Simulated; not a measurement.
# How well the gap of SrZrS3 (Pnma) can be computed, part 3 of 3

The study climbs from cheap functionals to G0W0 on SrZrS3 (Pnma) and then asks what each convergence step is worth.

Density functionals, hybrids, G0W0, plane waves, PAW. Known limits of the many-body steps: not at the basis limit; no spin-orbit coupling; coarse k mesh.

So far. Step 10 (G0W0@HSE06, 2×4×2 mesh, 627 empty bands, screening to …): Against the run with 2×4×2 mesh, 627 empty bands, screening to 72 eV on LDA, the gap moves by +0.35 eV, while the start moved by +0.93 eV. Step 11 (G0W0@LDA, 2×4×2 mesh, 627 empty bands, screening to 72 …): Against the run with 2×4×2 mesh, 627 empty bands, screening to 72 eV, the gap moves by +0.002 eV.

In doubt: masses and optical values from hybrid runs of this build are listed as unsure (steps 10, 13), which bears on the screening that GW takes from such a start.

## Step 12: G0W0@LDA, 2×4×2 mesh, 627 empty bands, screening to 72 eV, hard PAW files

Level of this step: G0W0 on LDA, plane waves, PAW.

Other atomic data (hard PAW) test the pseudisation: the cutoff goes from 420 to 510 eV, with the same valence electrons.

The input, input.yaml:

```yaml
crystal:
  lattice:
    - [8.504, 0.0, 0.0]
    - [0.0, 3.82, 0.0]
    - [0.0, 0.0, 13.917]
  atoms:
    - { symbol: Sr, position: [0.0639569383, 0.25, 0.1809669861] }
    - { symbol: Sr, position: [0.9360430617, 0.75, 0.8190330139] }
    - { symbol: Sr, position: [0.5639569383, 0.25, 0.3190330139] }
    - { symbol: Sr, position: [0.4360430617, 0.75, 0.6809669861] }
    - { symbol: Zr, position: [0.6733195468, 0.75, 0.0554089213] }
    - { symbol: Zr, position: [0.1733195468, 0.75, 0.4445910787] }
    - { symbol: Zr, position: [0.8266804532, 0.25, 0.5554089213] }
    - { symbol: Zr, position: [0.3266804532, 0.25, 0.9445910787] }
    - { symbol: S, position: [0.6626736242, 0.75, 0.4842720432] }
    - { symbol: S, position: [0.2073510717, 0.25, 0.7845789962] }
    - { symbol: S, position: [0.4866046753, 0.25, 0.1053468256] }
    - { symbol: S, position: [0.9866046753, 0.25, 0.3946531744] }
    - { symbol: S, position: [0.3373263758, 0.25, 0.5157279568] }
    - { symbol: S, position: [0.0133953247, 0.75, 0.6053468256] }
    - { symbol: S, position: [0.1626736242, 0.75, 0.0157279568] }
    - { symbol: S, position: [0.7073510717, 0.25, 0.7154210038] }
    - { symbol: S, position: [0.2926489283, 0.75, 0.2845789962] }
    - { symbol: S, position: [0.7926489283, 0.75, 0.2154210038] }
    - { symbol: S, position: [0.8373263758, 0.25, 0.9842720432] }
    - { symbol: S, position: [0.5133953247, 0.75, 0.8946531744] }
kpoints:
  mp_grid: { grid: [2, 4, 2] }
hamiltonian:
  xc: lda
  pseudopotentials: { kind: paw, source: dft }
scf:
  occupations: { method: fixed }
gw:
  n_empty_bands: 627
  ecut_chi: 72
  qp_bands: [v2, c2]
  qp_kpoints: band_edges
  screening: { model: contour_deformation }
```

Started as:

```console
$ dft run input.yaml --threads 32 --pin off --max-ram 129024MiB --backend cuda --events-out ev --progress --plain --runs-dir out --devices 1 --max-vram 157GiB  # rebuilt from the run's record
```

Numbers of over 12 decimals in the logs are rounded to 6 here.

What it wrote:

```text
GPUs: using 1 of 1 available (devices: 1).
[...]
GPU FFT provider: cuFFT
GPU libraries: cuBLAS 13.8.1, cuFFT 12.4.0, cuSOLVER 12.3.2
[...]
Crystal: 20 atoms, lattice volume = 452.098 Å³
Basis set: ecut = 510 eV, 11763 PW (Γ)
Bands: 100, of which v1, the nominal top of the filled ones, is band 80 counted from 1 (79 counted from 0)
Symmetry: 8 space group operations
[...]
k-points: 12 of 16
[...]
1    82      8.4633    -9.0710    -4.1227   -13.9645  0.7594     9.2475     9.2341  root
[...]
8    79      7.2196   -17.8802     2.1611   -15.5686  0.7406     7.0686     7.0691  root
     8    80      7.2196   -17.8802     2.1611   -15.5686  0.7406     7.0686     7.0691  root
     8    81      9.3972   -10.0177    -4.5004   -15.3916  0.7487    10.2906    10.2706  root
     8    82      9.3972   -10.0177    -4.5004   -15.3916  0.7487    10.2906    10.2706  root
[key lines of the parts left out:]
SCF converged after 10 iterations
Free energy (F): -40563.179062 eV
Fermi energy:    7.943315 eV
```

The job ended after 23 s (1 × NVIDIA GB200 with 32 threads of Arm Neoverse V2, shared host; peak memory 4.3 GiB).

Numbers from this step:

- bands summed: 707
- RPA ε∞ on this mesh (eigenvalues): 7.167, 7.460, 10.56
- plane waves in the screening matrix: 641
- G0W0 gap on the mesh: 1.220 eV
- k of the valence top: 0, 0, 0
- k of the conduction bottom: 0, 0, 0
- starting gap on the mesh: 0.3742 eV
- least direct G0W0 gap on the computed points: 1.220 eV

Against the run with 2×4×2 mesh, 627 empty bands, screening to 72 eV, the gap moves by −0.001 eV.

## Step 13: G0W0@PBE0, 2×4×2 mesh, 627 empty bands, screening to 72 eV

This step: G0W0 on PBE0, plane waves, PAW.

Changes to input.yaml since step 12:

```diff
@@ -29,4 +29,3 @@
 hamiltonian:
-  xc: lda
-  pseudopotentials: { kind: paw, source: dft }
+  xc: pbe0
 scf:
```

What it wrote:

```text
GPUs: using 1 of 1 available (devices: 1).
[...]
Crystal: 20 atoms, lattice volume = 452.098 Å³
Basis set: ecut = 420 eV, 8843 PW (Γ)
Bands: 100, of which v1, the nominal top of the filled ones, is band 80 counted from 1 (79 counted from 0)
Symmetry: 8 space group operations
[...]
k-points: 12 of 16
[...]
1    81      9.4219    -8.4658    -3.8837   -12.4761  0.8114     9.5487     9.5485  root
     1    82      9.4219    -8.4658    -3.8837   -12.4761  0.8114     9.5487     9.5485  root
[...]
11    79      5.9836   -17.7997     2.1493   -15.9370  0.7906     6.2692     6.2701  root
    11    80      5.9836   -17.7997     2.1493   -15.9370  0.7906     6.2692     6.2701  root
    11    81     10.4892    -9.5061    -4.0625   -13.7583  0.8026    10.6792    10.6788  root
    11    82     10.4892    -9.5061    -4.0625   -13.7583  0.8026    10.6792    10.6788  root
[key lines of the parts left out:]
Fermi energy:    7.292526 eV
```

Run time: 73 s. Hardware: 1 × NVIDIA GB200 with 32 threads; peak memory 4.7 GiB; 4.6 min of CPU time.

This step gave:

```yaml
bands_summed: 707
rpa_eps_infinity_on_this_mesh_eigenvalues: 4.810, 4.851, 5.890
plane_waves_in_the_screening_matrix: 641
g0w0_gap_on_the_mesh: 1.756 eV
k_of_the_valence_top: 0, 0, 0
k_of_the_conduction_bottom: 0, 0, 0
starting_gap_on_the_mesh: 1.987 eV
least_direct_g0w0_gap_on_the_computed_points: 1.756 eV
```

Against the run with 2×4×2 mesh, 627 empty bands, screening to 72 eV on HSE06, the gap moves by +0.19 eV, while the start moved by +0.69 eV.

## Step 14: The ladder

Times are wall times on 1 × NVIDIA GB200 with 32 threads of Arm Neoverse V2, shared host, good to a factor of about two. G0W0 rows are gaps on the mesh, lowered by the amount that the mesh misses the start's edges, a rough step that assumes the same correction there.

```
                                   level  gap (eV)  least direct gap (eV)   time
                                     LDA      0.38                   0.38  3.3 s
                                 LDA+SOC      0.38                   0.38  3.2 s
                                   HSE06      1.30                   1.30   14 s
                                    PBE0      1.99                   1.99   13 s
              G0W0@LDA (221 empty bands)      1.18                      -  8.2 s
              G0W0@LDA (627 empty bands)      1.22                      -   18 s
             G0W0@LDA (1349 empty bands)      1.33                      -   51 s
            G0W0@HSE06 (627 empty bands)      1.57                      -   73 s
G0W0@LDA (627 empty bands, plasmon pole)      1.22                      -   16 s
    G0W0@LDA (627 empty bands, hard PAW)      1.22                      -   23 s
             G0W0@PBE0 (627 empty bands)      1.76                      -   73 s
```

## Step 15: Adding up the best estimate

```
                                                                   term      eV  running total (eV)
                                             G0W0 on the mesh, top rung   1.332               1.332
to the limit, by a line in one over the bands through the two top rungs  +0.108               1.441
                                            spin-orbit change, from LDA  −0.004               1.437
```

Changes that are not added in, each against a run with equal bands and cutoff:

```
                                 change      eV
                            start HSE06   +0.35
plasmon pole in place of full frequency  +0.002
                         hard PAW files  −0.001
                             start PBE0   +0.53
```

## Step 16: Results

```json
{
  "LDA gap": "0.38 eV, direct",
  "HSE06": "1.30 eV",
  "PBE0": "1.99 eV",
  "G0W0, top rung on the mesh": "1.33 eV",
  "best estimate, G0W0@LDA with spin-orbit change": "1.44 eV",
  "GW settings of the top rung": "2×4×2 mesh, 1349 empty bands, screening to 120 eV",
  "known limits": "one-shot GW, static lattice; one k mesh, untested; coarse k mesh"
}
```

In words: The best estimate for G0W0@LDA is 1.44 eV, direct on the mesh, against 0.38 eV at the start (both with spin-orbit coupling). The pair of rungs below gives a limit −0.19 eV away. Of the changes left open the largest, +0.53 eV, comes from starting at PBE0. Among the functionals HSE06 comes nearest: −0.14 eV from the estimate. That ranking leans on the start chosen for G0W0. The RPA ε∞ on the GW mesh averages 8.4 against 8.2 from perturbation theory, which takes a denser mesh of its own and holds the xc response as well. All runs took 5.2 min, 85 % of it in G0W0. The 2×4×2 mesh is coarse for this cell (its supercell is 15 Å along the shortest edge). The RPA ε∞ on it, from the LDA start, is 7.16, 7.45 and 10.56; such meshes misread the long-range screening, most where the gap is narrow.

[Paths, hosts, dates, memory and timing lines, banners, echoed tables and standing remarks are left out of the program output.]

[Logs are printed without paths, hosts, clocks, repeated set-up lines and the standing remarks that a program may print on its own settings, such as how far it seeks lower states.]

[Runs of the session that timed out or met a known fault of the program may be left out.]

[Cells called generated may have been cut or substituted from an entry of the Crystallography Open Database or the Materials Project.]

[Hosts, paths, dates, database ids (printed as entryN), source tags and the programs' standing remarks are cut or masked in the printed files.]
